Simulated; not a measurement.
# The energy per atom of HfFe2 (Fd-3m)

Wanted: HfFe2 (Fd-3m) at rest, in the settings of the defect cells.

Program: an electronic-structure code. Level of theory: plane-wave PAW DFT, r2SCAN; relaxation of a reference phase for chemical potentials; PAW set soft_1. Results are calculated unless marked as measured.

### Step 1. The starting structure

It takes space group Fd-3m (No. 227, cubic). The conventional cell has a = 7.019 Å, b = 7.019 Å, c = 7.019 Å, α = 90.00°, β = 90.00°, γ = 90.00°. Hf has 12 Fe at 2.91 Å and 4 Hf at 3.04 Å nearest. Nearest to Fe lie 6 Fe at 2.48 Å and 6 Hf at 2.91 Å. Farther neighbours are not listed.

### Step 2. Reference phase

Cell and atoms are relaxed together, until forces and stress fall under their thresholds.

r2scan/input.yaml reads:

```yaml
crystal:
  lattice:
    - [0.0, 3.509411, 3.509411]
    - [3.509411, 0.0, 3.509411]
    - [3.509411, 3.509411, 0.0]
  atoms:
    - { symbol: Hf, position: [0.5, 0.5, 0.5] }
    - { symbol: Hf, position: [0.75, 0.75, 0.75] }
    - { symbol: Fe, position: [0.125, 0.125, 0.125], spin: 4.0 }
    - { symbol: Fe, position: [0.625, 0.125, 0.125], spin: 4.0 }
    - { symbol: Fe, position: [0.125, 0.625, 0.125], spin: 4.0 }
    - { symbol: Fe, position: [0.125, 0.125, 0.625], spin: 4.0 }
magnetization:
  spin_polarized: true
basis:
  ecutwfc: 500
  xc_grid: 2
hamiltonian:
  xc: r2scan
  pseudopotentials: { kind: paw, paw: { folder: soft_1 } }
kpoints:
  mp_grid: { grid: [10, 10, 10] }
scf:
  occupations: { method: fermi_dirac, width: 0.05 }
  max_iter: 150
output:
  forces: true
  stress: true
relax:
  f_tol: 0.01
  max_steps: 60
  cell: {}
checkpoint:
  write: "../r2scan.run"
  compress: false
  write_wavefunctions: false
  write_every: 100000
```

The run is started by

```sh
$ dft run input.yaml --threads 4 --pin off --max-ram 6594MiB --backend cpu --events-out ev --progress --plain --runs-dir out
```

Numbers of over 12 decimals in the logs are rounded to 6 here.

What it wrote:

```text
[... repeated set-up lines and file paths are left out, and long positions are rounded to six places ...]
Engine: dft, aarch64-unknown-linux-gnu
Pseudopotentials: kind: paw
Pseudopotential: Hf, paw, valence charge 26, recommended cutoff 500 eV (meta_gga), soft_1/Hf.paw
Pseudopotential: Fe, paw, valence charge 16, recommended cutoff 500 eV (meta_gga), soft_1/Fe.paw
Functional definition: r2SCAN
  parameter k0 = 0.174
  parameter k1 = 0.065
  parameter a1 = 4.9479
  exchange = r2scan_x(k0 = k0, k1 = k1, a1 = a1)
  correlation = r2scan_c
Crystal: 6 atoms, lattice volume = 86.444 Å³
Basis set: ecut = 500 eV, 2133 PW (Γ), exchange–correlation on 80×80×80 points (8 copies of the dense FFT grid, shifted against one another)
Bands: 80, of which v1, the nominal top of the filled ones, is band 58 counted from 1 (57 counted from 0)
Symmetry: 48 space group operations
Space group: Fd-3m (ITA 227), of the structure as read, at distance tolerance 4.4e-5 Å
Magnetic group: BNS 227.128 (UNI 1630), of the structure as read, at distance tolerance 4.4e-5 Å
k-points: 47 of 1000
Non-local potential: Hf, projectors of the file, l = 0: 3, l = 1: 2, l = 2: 2, l = 3: 3
Non-local potential: Fe, projectors of the file, l = 0: 3, l = 1: 2, l = 2: 3, l = 3: 1
PAW form: soft (Blöchl's): semilocal exchange-correlation on the pseudo side does not see the compensation charge
PAW frozen core: Hf, regenerated for the run's functional (the file was generated under x = pbe(κ = 0.804, μ = 0.219515), c = pbe(β = 0.066725))
PAW frozen core: Fe, regenerated for the run's functional (the file was generated under x = pbe(κ = 0.804, μ = 0.219515), c = pbe(β = 0.066725))
PAW one-centre angular grid: Hf, 974 points (default); XC on 224 Gauss nodes
PAW one-centre angular grid: Fe, 590 points (default); XC on 160 Gauss nodes
Initial density: superposition of atomic densities (chi_scale 0.1, normalization cell)
Starting moments: Σ|m| = 16 μB on 4 of 6 sites
Initial wavefunctions: pseudopotential atomic-orbital guess
Functional: x = r2scan, c = r2scan; τ floored in thin density (d = 2e-4 eV/Å³)
SCF iter   1: F=—  HF=-49408.555734 eV  |F-HF|=—  |Δ(HF+E_count)|=         —  Δρ=7.91e-2 (↑7.91e-2 ↓3.65e-2)  dr2=4.31e0  dr2_τ=9.41e-2  dr2_m=1.74e0  M=10.436 μB ∫|m|=14.268 μB  β_m=0.86  ethr=3.10e-3  ⟨swp⟩=5.6  Hψ=24178  notcnv=0  defer=14
Mixer restart at iter 1: flushing history
preconditioner: auto → Kerker (q_TF=auto, 2.865 Å⁻¹)  [metal: Δε(μ)=0.009 eV  Ē_g=15.709 eV  σ=0.050 eV  W_gap=0.04  n_scr=26 (ndim 8)  ℏωp=35.7 eV  f_vac=0.000  D(μ)=7.45/eV (n_scr^D=88)]
spin=Collinear: Kerker preconditioning applied to the charge; magnetization (m = ρ↑ − ρ↓) channel mixes plain (no charge-response kernel on spin).
SCF iter   2: F=—  HF=-49408.982629 eV  |F-HF|=—  |Δ(HF+E_count)|=   4.27e-1  Δρ=2.64e-2 (↑2.64e-2 ↓2.23e-2)  dr2=1.69e0  dr2_τ=1.37e-2  dr2_m=2.26e-1  M=8.902 μB ∫|m|=14.375 μB  β_m=1.00  ethr=3.10e-3  ⟨swp⟩=2.5  Hψ=11586  notcnv=0  defer=887  κ⁻¹=1.0e0(r=1)
SCF iter   3: F=—  HF=-49410.250687 eV  |F-HF|=—  |Δ(HF+E_count)|=    1.27e0  Δρ=1.76e-2 (↑1.38e-2 ↓1.76e-2)  dr2=1.77e0  dr2_τ=3.42e-3  dr2_m=3.80e-2  M=8.058 μB ∫|m|=14.303 μB  β_m=1.00  ethr=1.46e-3  ⟨swp⟩=2.2  Hψ=9006  notcnv=0  defer=902  κ⁻¹=1.6e-2(r=2)
SCF iter   4: F=—  HF=-49411.527518 eV  |F-HF|=—  |Δ(HF+E_count)|=    1.28e0  Δρ=1.38e-2 (↑1.13e-2 ↓1.38e-2)  dr2=1.40e0  dr2_τ=1.74e-3  dr2_m=1.63e-2  M=7.945 μB ∫|m|=13.880 μB  β_m=1.00  ethr=1.46e-3  ⟨swp⟩=2.5  Hψ=9527  notcnv=0  defer=933  κ⁻¹=7.7e-3(r=3)
SCF iter   5: F=—  HF=-49412.271301 eV  |F-HF|=—  |Δ(HF+E_count)|=   7.44e-1  Δρ=1.25e-2 (↑1.25e-2 ↓1.22e-2)  dr2=1.47e-1  dr2_τ=3.23e-3  dr2_m=8.46e-2  M=7.290 μB ∫|m|=11.688 μB  β_m=1.00  ethr=1.20e-3  ⟨swp⟩=3.1  Hψ=13780  notcnv=0  defer=911  κ⁻¹=2.6e-3(r=4)
SCF iter   6: F=—  HF=-49412.266559 eV  |F-HF|=—  |Δ(HF+E_count)|=         —  Δρ=6.05e-3 (↑6.05e-3 ↓6.04e-3)  dr2=7.59e-2  dr2_τ=9.59e-4  dr2_m=3.73e-3  M=7.358 μB ∫|m|=11.669 μB  β_m=1.00  ethr=1.27e-4  ⟨swp⟩=2.7  Hψ=14629  notcnv=0  defer=901
Mixer restart at iter 6: flushing history
SCF iter   7: F=—  HF=-49412.389260 eV  |F-HF|=—  |Δ(HF+E_count)|=   1.23e-1  Δρ=5.68e-3 (↑4.39e-3 ↓5.68e-3)  dr2=3.06e-2  dr2_τ=8.82e-4  dr2_m=3.76e-3  M=7.323 μB ∫|m|=11.862 μB  β_m=1.00  ethr=6.54e-5  ⟨swp⟩=2.6  Hψ=12288  notcnv=0  defer=901  κ⁻¹=1.0e0(r=1)
SCF iter   8: F=—  HF=-49412.521163 eV  |F-HF|=—  |Δ(HF+E_count)|=   1.32e-1  Δρ=5.08e-3 (↑3.08e-3 ↓5.08e-3)  dr2=3.04e-2  dr2_τ=5.70e-4  dr2_m=2.08e-3  M=7.326 μB ∫|m|=12.046 μB  β_m=1.00  ethr=2.64e-5  ⟨swp⟩=2.6  Hψ=14525  notcnv=0  defer=901  κ⁻¹=1.8e-2(r=2)
SCF iter   9: F=—  HF=-49412.598292 eV  |F-HF|=—  |Δ(HF+E_count)|=   7.71e-2  Δρ=3.84e-3 (↑2.43e-3 ↓3.84e-3)  dr2=2.12e-2  dr2_τ=2.76e-4  dr2_m=1.10e-3  M=7.364 μB ∫|m|=12.097 μB  β_m=1.00  ethr=2.62e-5  ⟨swp⟩=2.3  Hψ=9630  notcnv=0  defer=901  κ⁻¹=6.4e-3(r=3)
SCF iter  10: F=—  HF=-49412.692966 eV  |F-HF|=—  |Δ(HF+E_count)|=   9.47e-2  Δρ=1.54e-3 (↑1.54e-3 ↓8.05e-4)  dr2=3.08e-3  dr2_τ=2.72e-5  dr2_m=3.26e-4  M=7.421 μB ∫|m|=12.229 μB  β_m=1.00  ethr=1.83e-5  ⟨swp⟩=2.9  Hψ=14657  notcnv=0  defer=901  κ⁻¹=1.4e-3(r=4)
SCF iter  11: F=—  HF=-49412.692334 eV  |F-HF|=—  |Δ(HF+E_count)|=   6.32e-4  Δρ=7.73e-4 (↑7.73e-4 ↓6.46e-4)  dr2=1.81e-3  dr2_τ=9.37e-6  dr2_m=4.82e-5  M=7.403 μB ∫|m|=12.267 μB  β_m=1.00  ethr=2.66e-6  ⟨swp⟩=1.8  Hψ=8557  notcnv=0  defer=901  κ⁻¹=1.2e-3(r=5)
SCF iter  12: F=—  HF=-49412.692232 eV  |F-HF|=—  |Δ(HF+E_count)|=   1.02e-4  Δρ=4.41e-4 (↑2.84e-4 ↓4.41e-4)  dr2=3.34e-4  dr2_τ=2.20e-6  dr2_m=9.70e-6  M=7.385 μB ∫|m|=12.304 μB  β_m=1.00  ethr=1.56e-6  ⟨swp⟩=2.0  Hψ=12477  notcnv=0  defer=901  κ⁻¹=4.5e-4(r=6)
SCF iter  13: F=—  HF=-49412.692354 eV  |F-HF|=—  |Δ(HF+E_count)|=   1.22e-4  Δρ=1.77e-4 (↑1.77e-4 ↓1.05e-4)  dr2=3.92e-5  dr2_τ=3.45e-7  dr2_m=4.03e-6  M=7.380 μB ∫|m|=12.317 μB  β_m=1.00  ethr=2.88e-7  ⟨swp⟩=2.0  Hψ=11007  notcnv=0  defer=901  κ⁻¹=1.4e-4(r=7)
SCF iter  14: F=—  HF=-49412.692252 eV  |F-HF|=—  |Δ(HF+E_count)|=   1.02e-4  Δρ=7.71e-5 (↑7.71e-5 ↓7.66e-5)  dr2=1.13e-5  dr2_τ=1.80e-7  dr2_m=5.81e-7  M=7.384 μB ∫|m|=12.308 μB  β_m=1.00  ethr=3.38e-8  ⟨swp⟩=2.1  Hψ=12996  notcnv=0  defer=901  κ⁻¹=1.9e-5(r=8)
SCF iter  15: F=—  HF=-49412.692251 eV  |F-HF|=—  |Δ(HF+E_count)|=   1.14e-6  Δρ=5.18e-5 (↑4.59e-5 ↓5.18e-5)  dr2=8.40e-6  dr2_τ=6.78e-8  dr2_m=6.95e-8  M=7.387 μB ∫|m|=12.300 μB  β_m=1.00  ethr=9.72e-9  ⟨swp⟩=2.0  Hψ=13036  notcnv=0  defer=901  κ⁻¹=1.5e-5(r=8)
[...]
SCF iter   1: F=—  HF=-49412.691840 eV  |F-HF|=—  |Δ(HF+E_count)|=         —  Δρ=3.74e-4 (↑3.74e-4 ↓2.45e-4)  dr2=8.32e-6  dr2_τ=4.28e-8  dr2_m=3.98e-6  M=7.413 μB ∫|m|=12.382 μB  β_m=1.00  ethr=1.67e-8  ⟨swp⟩=4.1  Hψ=52308  notcnv=0
SCF iter   2: F=—  HF=-49412.692991 eV  |F-HF|=—  |Δ(HF+E_count)|=   1.15e-3  Δρ=2.16e-4 (↑2.16e-4 ↓2.16e-4)  dr2=3.11e-6  dr2_τ=1.16e-5  dr2_m=4.16e-8  M=7.413 μB ∫|m|=12.382 μB  β_m=1.00  ethr=7.17e-9  ⟨swp⟩=2.0  Hψ=10383  notcnv=0  κ⁻¹=1.0e0(r=1)
SCF iter   3: F=—  HF=-49412.693264 eV  |F-HF|=—  |Δ(HF+E_count)|=   2.73e-4  Δρ=1.63e-4 (↑1.63e-4 ↓1.63e-4)  dr2=1.80e-6  dr2_τ=6.58e-6  dr2_m=1.08e-8  M=7.413 μB ∫|m|=12.382 μB  β_m=1.00  ethr=2.68e-9  ⟨swp⟩=2.0  Hψ=9434  notcnv=0  κ⁻¹=4.7e-2(r=2)
SCF iter   4: F=—  HF=-49412.693614 eV  |F-HF|=—  |Δ(HF+E_count)|=   3.51e-4  Δρ=2.39e-5 (↑2.39e-5 ↓2.28e-5)  dr2=6.99e-8  dr2_τ=1.27e-7  dr2_m=1.74e-8  M=7.413 μB ∫|m|=12.382 μB  β_m=1.00  ethr=1.55e-9  ⟨swp⟩=2.0  Hψ=12924  notcnv=0  κ⁻¹=5.9e-3(r=3)
SCF iter   5: F=—  HF=-49412.693621 eV  |F-HF|=—  |Δ(HF+E_count)|=   6.75e-6  Δρ=5.95e-6 (↑5.09e-6 ↓5.95e-6)  dr2=4.02e-8  dr2_τ=3.44e-9  dr2_m=4.53e-9  M=7.413 μB ∫|m|=12.382 μB  β_m=1.00  ethr=6.02e-11  ⟨swp⟩=2.0  Hψ=12998  notcnv=0  κ⁻¹=1.3e-3(r=4)
SCF iter   6: F=—  HF=-49412.693621 eV  |F-HF|=—  |Δ(HF+E_count)|=   1.61e-7  Δρ=6.88e-6 (↑5.98e-6 ↓6.88e-6)  dr2=4.09e-8  dr2_τ=7.13e-9  dr2_m=2.84e-9  M=7.413 μB ∫|m|=12.382 μB  β_m=1.00  ethr=3.46e-11  ⟨swp⟩=1.0  Hψ=7523  notcnv=0  κ⁻¹=3.4e-5(r=5)
SCF iter   7: F=—  HF=-49412.693621 eV  |F-HF|=—  |Δ(HF+E_count)|=   2.45e-7  Δρ=5.72e-6 (↑4.90e-6 ↓5.72e-6)  dr2=4.36e-8  dr2_τ=4.96e-9  dr2_m=1.77e-9  M=7.414 μB ∫|m|=12.383 μB  β_m=1.00  ethr=3.46e-11  ⟨swp⟩=2.0  Hψ=9300  notcnv=0  κ⁻¹=1.9e-6(r=6)
SCF iter   8: F=—  HF=-49412.693621 eV  |F-HF|=—  |Δ(HF+E_count)|=   9.42e-9  Δρ=5.87e-6 (↑4.90e-6 ↓5.87e-6)  dr2=4.90e-8  dr2_τ=4.94e-9  dr2_m=1.86e-9  M=7.414 μB ∫|m|=12.383 μB  β_m=1.00  ethr=3.46e-11  ⟨swp⟩=1.0  Hψ=7520  notcnv=0  κ⁻¹=1.8e-6(r=7)
SCF iter   9: F=—  HF=-49412.693622 eV  |F-HF|=—  |Δ(HF+E_count)|=   3.97e-7  Δρ=1.79e-6 (↑1.27e-6 ↓1.79e-6)  dr2=3.78e-9  dr2_τ=2.83e-10  dr2_m=3.04e-10  M=7.414 μB ∫|m|=12.383 μB  β_m=1.00  ethr=3.46e-11  ⟨swp⟩=2.0  Hψ=12840  notcnv=0  κ⁻¹=3.2e-7(r=8)
SCF iter  10: F=—  HF=-49412.693622 eV  |F-HF|=—  |Δ(HF+E_count)|=   5.09e-9  Δρ=8.64e-7 (↑7.11e-7 ↓8.64e-7)  dr2=1.04e-9  dr2_τ=3.96e-11  dr2_m=3.74e-11  M=7.414 μB ∫|m|=12.383 μB  β_m=1.00  ethr=3.26e-12  ⟨swp⟩=2.0  Hψ=12992  notcnv=0  κ⁻¹=8.9e-7(r=8)
SCF iter  11: F=—  HF=-49412.693622 eV  |F-HF|=—  |Δ(HF+E_count)|=   2.12e-9  Δρ=4.66e-7 (↑4.66e-7 ↓4.49e-7)  dr2=6.26e-10  dr2_τ=1.21e-11  dr2_m=1.81e-11  M=7.414 μB ∫|m|=12.383 μB  β_m=1.00  ethr=1.00e-12  ⟨swp⟩=2.0  Hψ=12940  notcnv=0  κ⁻¹=5.7e-7(r=8)
SCF iter  12: F=—  HF=-49412.693622 eV  |F-HF|=—  |Δ(HF+E_count)|=   3.16e-9  Δρ=2.08e-7 (↑1.56e-7 ↓2.08e-7)  dr2=1.02e-10  dr2_τ=1.22e-12  dr2_m=2.83e-12  M=7.414 μB ∫|m|=12.383 μB  β_m=1.00  ethr=1.00e-12  ⟨swp⟩=2.0  Hψ=11198  notcnv=0  κ⁻¹=1.7e-5(r=8)
SCF iter  13: F=—  HF=-49412.693622 eV  |F-HF|=—  |Δ(HF+E_count)|=  9.02e-10  Δρ=1.24e-7 (↑8.74e-8 ↓1.24e-7)  dr2=2.61e-11  dr2_τ=4.72e-13  dr2_m=2.90e-12  M=7.414 μB ∫|m|=12.383 μB  β_m=1.00  ethr=1.00e-12  ⟨swp⟩=2.0  Hψ=9077  notcnv=0  κ⁻¹=2.4e-5(r=8)
SCF iter  14: F=—  HF=-49412.693622 eV  |F-HF|=—  |Δ(HF+E_count)|=  1.16e-10  Δρ=5.57e-8 (↑5.57e-8 ↓4.06e-8)  dr2=3.37e-12  dr2_τ=9.40e-14  dr2_m=5.01e-13  M=7.414 μB ∫|m|=12.383 μB  β_m=1.00  ethr=1.00e-12  ⟨swp⟩=1.1  Hψ=7543  notcnv=0  κ⁻¹=9.9e-6(r=8)
SCF iter  15: F=—  HF=-49412.693622 eV  |F-HF|=—  |Δ(HF+E_count)|=    0.00e0  Δρ=5.14e-8 (↑3.28e-8 ↓5.14e-8)  dr2=3.99e-12  dr2_τ=5.81e-14  dr2_m=1.57e-13  M=7.414 μB ∫|m|=12.383 μB  β_m=1.00  ethr=1.00e-12  ⟨swp⟩=1.0  Hψ=7520  notcnv=0  κ⁻¹=1.2e-5(r=8)
SCF iter  16: F=—  HF=-49412.693622 eV  |F-HF|=—  |Δ(HF+E_count)|=  3.64e-11  Δρ=3.25e-8 (↑3.22e-8 ↓3.25e-8)  dr2=2.80e-12  dr2_τ=2.39e-14  dr2_m=2.72e-14  M=7.414 μB ∫|m|=12.383 μB  β_m=1.00  ethr=1.00e-12  ⟨swp⟩=1.0  Hψ=7520  notcnv=0  κ⁻¹=1.0e-6(r=8)
SCF iter  17: F=-49412.693622 eV  HF=-49412.693622 eV  |F-HF|=7.28e-12  |Δ(HF+E_count)|=  7.28e-12  Δρ=1.87e-8 (↑1.87e-8 ↓1.34e-8)  dr2=4.19e-13  dr2_τ=1.38e-14  dr2_m=5.70e-14  M=7.414 μB ∫|m|=12.383 μB  ethr=1.00e-12  ⟨swp⟩=3.4  Hψ=26182  notcnv=0
SCF 4 converged in 17 iterations: F = -49412.693622 eV  dr2 = 4.19e-13
relax step   4: F+E_penalty+E_count = -49412.69362166 eV  Δ(F+E_penalty+E_count) = -3.568e-4 eV  max|allowed force component| = 2.741e-18 eV/Å  Δτ_max = 0.0000 Å  P = +0.002 GPa  Ω = 86.946 Å³  stress off target by 2.43e-3 GPa  SCF on the basis re-selected at this cell (its energy is not comparable with the rows above)  (17 SCF iters)
basis re-selected at this cell: Δ(F+E_penalty+E_count) = -3.568e-4 eV, ΔP = +0.005 GPa vs the last step (what re-selecting the basis moved, of the pressure what is left beyond the Pulay correction that the steps carried, after the strain that the cell walked [...]
SCF converged after 17 iterations
Stability not checked: this state was not tested for a lower state beside it, because the mixer in use, unlike msr1, does not test its closes by its own steps (another_mixer; see scf.mixing.algorithm and scf.lower_state_search)
Magnetization: 7.4137 μB (61.7068 up, 54.2932 down)
Absolute magnetization: 12.3921 μB (∫|ρ↑−ρ↓|, with the PAW one-centre terms)
Spin contamination: 1.5469 ħ² per cell (⟨S²⟩ above its minimum at these occupations)
Per-site moments (μB) at R_I (Å): [(-0.569461, 1.202636), (-0.569461, 1.202636), (2.465172, 1.025612), [... 3 left out ...]
Free energy (F): -49412.693622 eV
Harris-Foulkes:  -49412.693622 eV  (|F-HF|=7.28e-12)
Internal energy: -49412.670094 eV  (E = F + TS)
E sigma→0 (E₀):  -49412.681858 eV
Entropy (-TS):   -0.023527 eV (-3.921 meV/atom)
Fermi energy:    18.990491 eV
--- Per-component energies (eV) ---
  E_band       = -913.642919
  E_kinetic    = 2139.073379
  E_local      = -20513.049678  (includes V_loc(G=0)·N_el)
  E_nonlocal   = 1273.516478
  E_hartree    = 9409.332286
  E_xc         = -928.787199
  E_vxc        = -1192.104210  (∫ρ·V_xc dr)
  E_paw        = -21014.737638  (= ΣΔE_a)
  E_vpaw       = -1513.110199  (= ΣTr[D̂ρ^β])
  E_aug_tail   = -0.004352  (compensation charges beyond the density's cutoff)
  E_vtau       = 73.371052  (kinetic-family band-sum trace: ∫τ·v_τ [+ j·A + Jᵃ·Aᵃ] dr)
  E_ewald      = -19777.498582
  E_core_change = -0.514788  (= ΣΔE_core)
  E_smearing   = -0.023527  (= −TS)
  E_closure    = -0.000000  (closes the sum)
  Σ components = -49412.693622   (vs F -49412.693622, Δ=0.00e0)
--- Forces (eV/Å), atoms counted from 1 ---
  atom   1  Hf     0.00000000    -0.00000000     0.00000000
  atom   2  Hf    -0.00000000     0.00000000    -0.00000000
  atom   3  Fe     0.00000000    -0.00000000    -0.00000000
  atom   4  Fe     0.00000000    -0.00000000    -0.00000000
  atom   5  Fe     0.00000000    -0.00000000    -0.00000000
  atom   6  Fe     0.00000000     0.00000000    -0.00000000
  max |Σ_I F_I| component: 2.26e-18 eV/Å
--- Stress (GPa, compression-positive) ---
        0.002426      -0.000000       0.000000
        0.000000       0.002426       0.000000
        0.000000       0.000000       0.002426
  P = ⅓ Tr σ = 0.0024 GPa (0.024 kbar)
--- Relaxed structure (3 steps of the walk, 3 accepted, 1 SCFs on fresh bases) ---
  F+E_penalty+E_count = -49412.69362166 eV   max|allowed force component| = 2.741e-18 eV/Å   (the final SCF, on the basis selected at the relaxed cell)
  cell:  # Å, volume = 86.9465 Å³
    - [0, 3.516203, 3.516203]
    - [3.516203, 0, 3.516203]
    - [3.516203, 3.516203, 0]
  atoms:
    - { symbol: Hf, position: [0.5, 0.5, 0.5] }
    - { symbol: Hf, position: [0.750000, 0.750000, 0.750000] }
    - { symbol: Fe, position: [0.125, 0.125, 0.125] }
    - { symbol: Fe, position: [0.625000, 0.125, 0.125] }
    - { symbol: Fe, position: [0.125, 0.625000, 0.125] }
    - { symbol: Fe, position: [0.125, 0.125, 0.625000] }
```

Run time: 2.3 min. Hardware: 4 threads of Arm Neoverse V1, shared host; peak memory 1 GiB.

Step by step:

```csv
step,energy less that of the first step (eV),largest force component (eV/Å),pressure (GPa),volume (Å³)
1,0.0000,0.0000,0.90,86.44
2,-0.0010,0.0000,-0.10,87.00
3,-0.0010,0.0000,0.00,86.95
4*,-0.0014,0.0000,0.00,86.95
```

Relaxation steps marked * repeat the geometry before them on a plane-wave basis chosen anew for their cell, so energy and pressure can jump there.

Forces are held to the 48 operations that the run works with; a distortion that breaks them can't arise in this run.

```csv
"conventional cell, symmetrised",before,after,change
a (Å),7.019,7.032,+0.2 %
b (Å),7.019,7.032,+0.2 %
c (Å),7.019,7.032,+0.2 %
volume (Å³/atom),14.41,14.49,+0.6 %
```

Final coordinates:

```xyz
6
Lattice="0.0000 3.5162 3.5162 3.5162 0.0000 3.5162 3.5162 3.5162 0.0000" Properties=species:S:1:pos:R:3 pbc="T T T"
Hf    3.5162    3.5162    3.5162
Hf    5.2743    5.2743    5.2743
Fe    0.8791    0.8791    0.8791
Fe    0.8791    2.6372    2.6372
Fe    2.6372    0.8791    2.6372
Fe    2.6372    2.6372    0.8791
```

Numbers from this step:

```
total moment                          : 7.414 μB
integral of the absolute spin density : 12.39 μB
site moments                          : -0.5695, -0.5695, 2.465, 2.465, 2.465, 2.465 μB
spin contamination                    : 1.547
energy per atom on the program's zero : -8235.4470 eV
```

Site moment by atom:

```csv
atom,site moment (μB)
Hf1,-0.57
Hf2,-0.57
Fe3,2.47
Fe4,2.47
Fe5,2.47
Fe6,2.47
```

The relaxation ends with a pressure of 0.00 GPa.

### Step 3. Results

- formation energy from Hf (hcp) and Fe (bcc): -0.258 eV/atom
- volume per atom, start and end: 14.41 and 14.49 Å³
- cell vectors at the end, lengths: 4.973, 4.973, 4.973 Å
- total moment per atom: 1.24 μB

What this shows: The cell grew by 0.6 % in volume. The energy per atom is on the program's own zero and has a meaning only in differences between runs alike. One magnetic start was tried, so a lower magnetic order may exist.

[Logs are printed without paths, hosts, clocks, repeated set-up lines and the standing remarks that a program may print on its own settings, such as how far it seeks lower states.]

[Elemental Th, Pa, Ac and Ra were run at their measured lattice, without relaxation.]

[Hosts, paths, dates, database ids (printed as entryN), source tags and the programs' standing remarks are cut or masked in the printed files.]
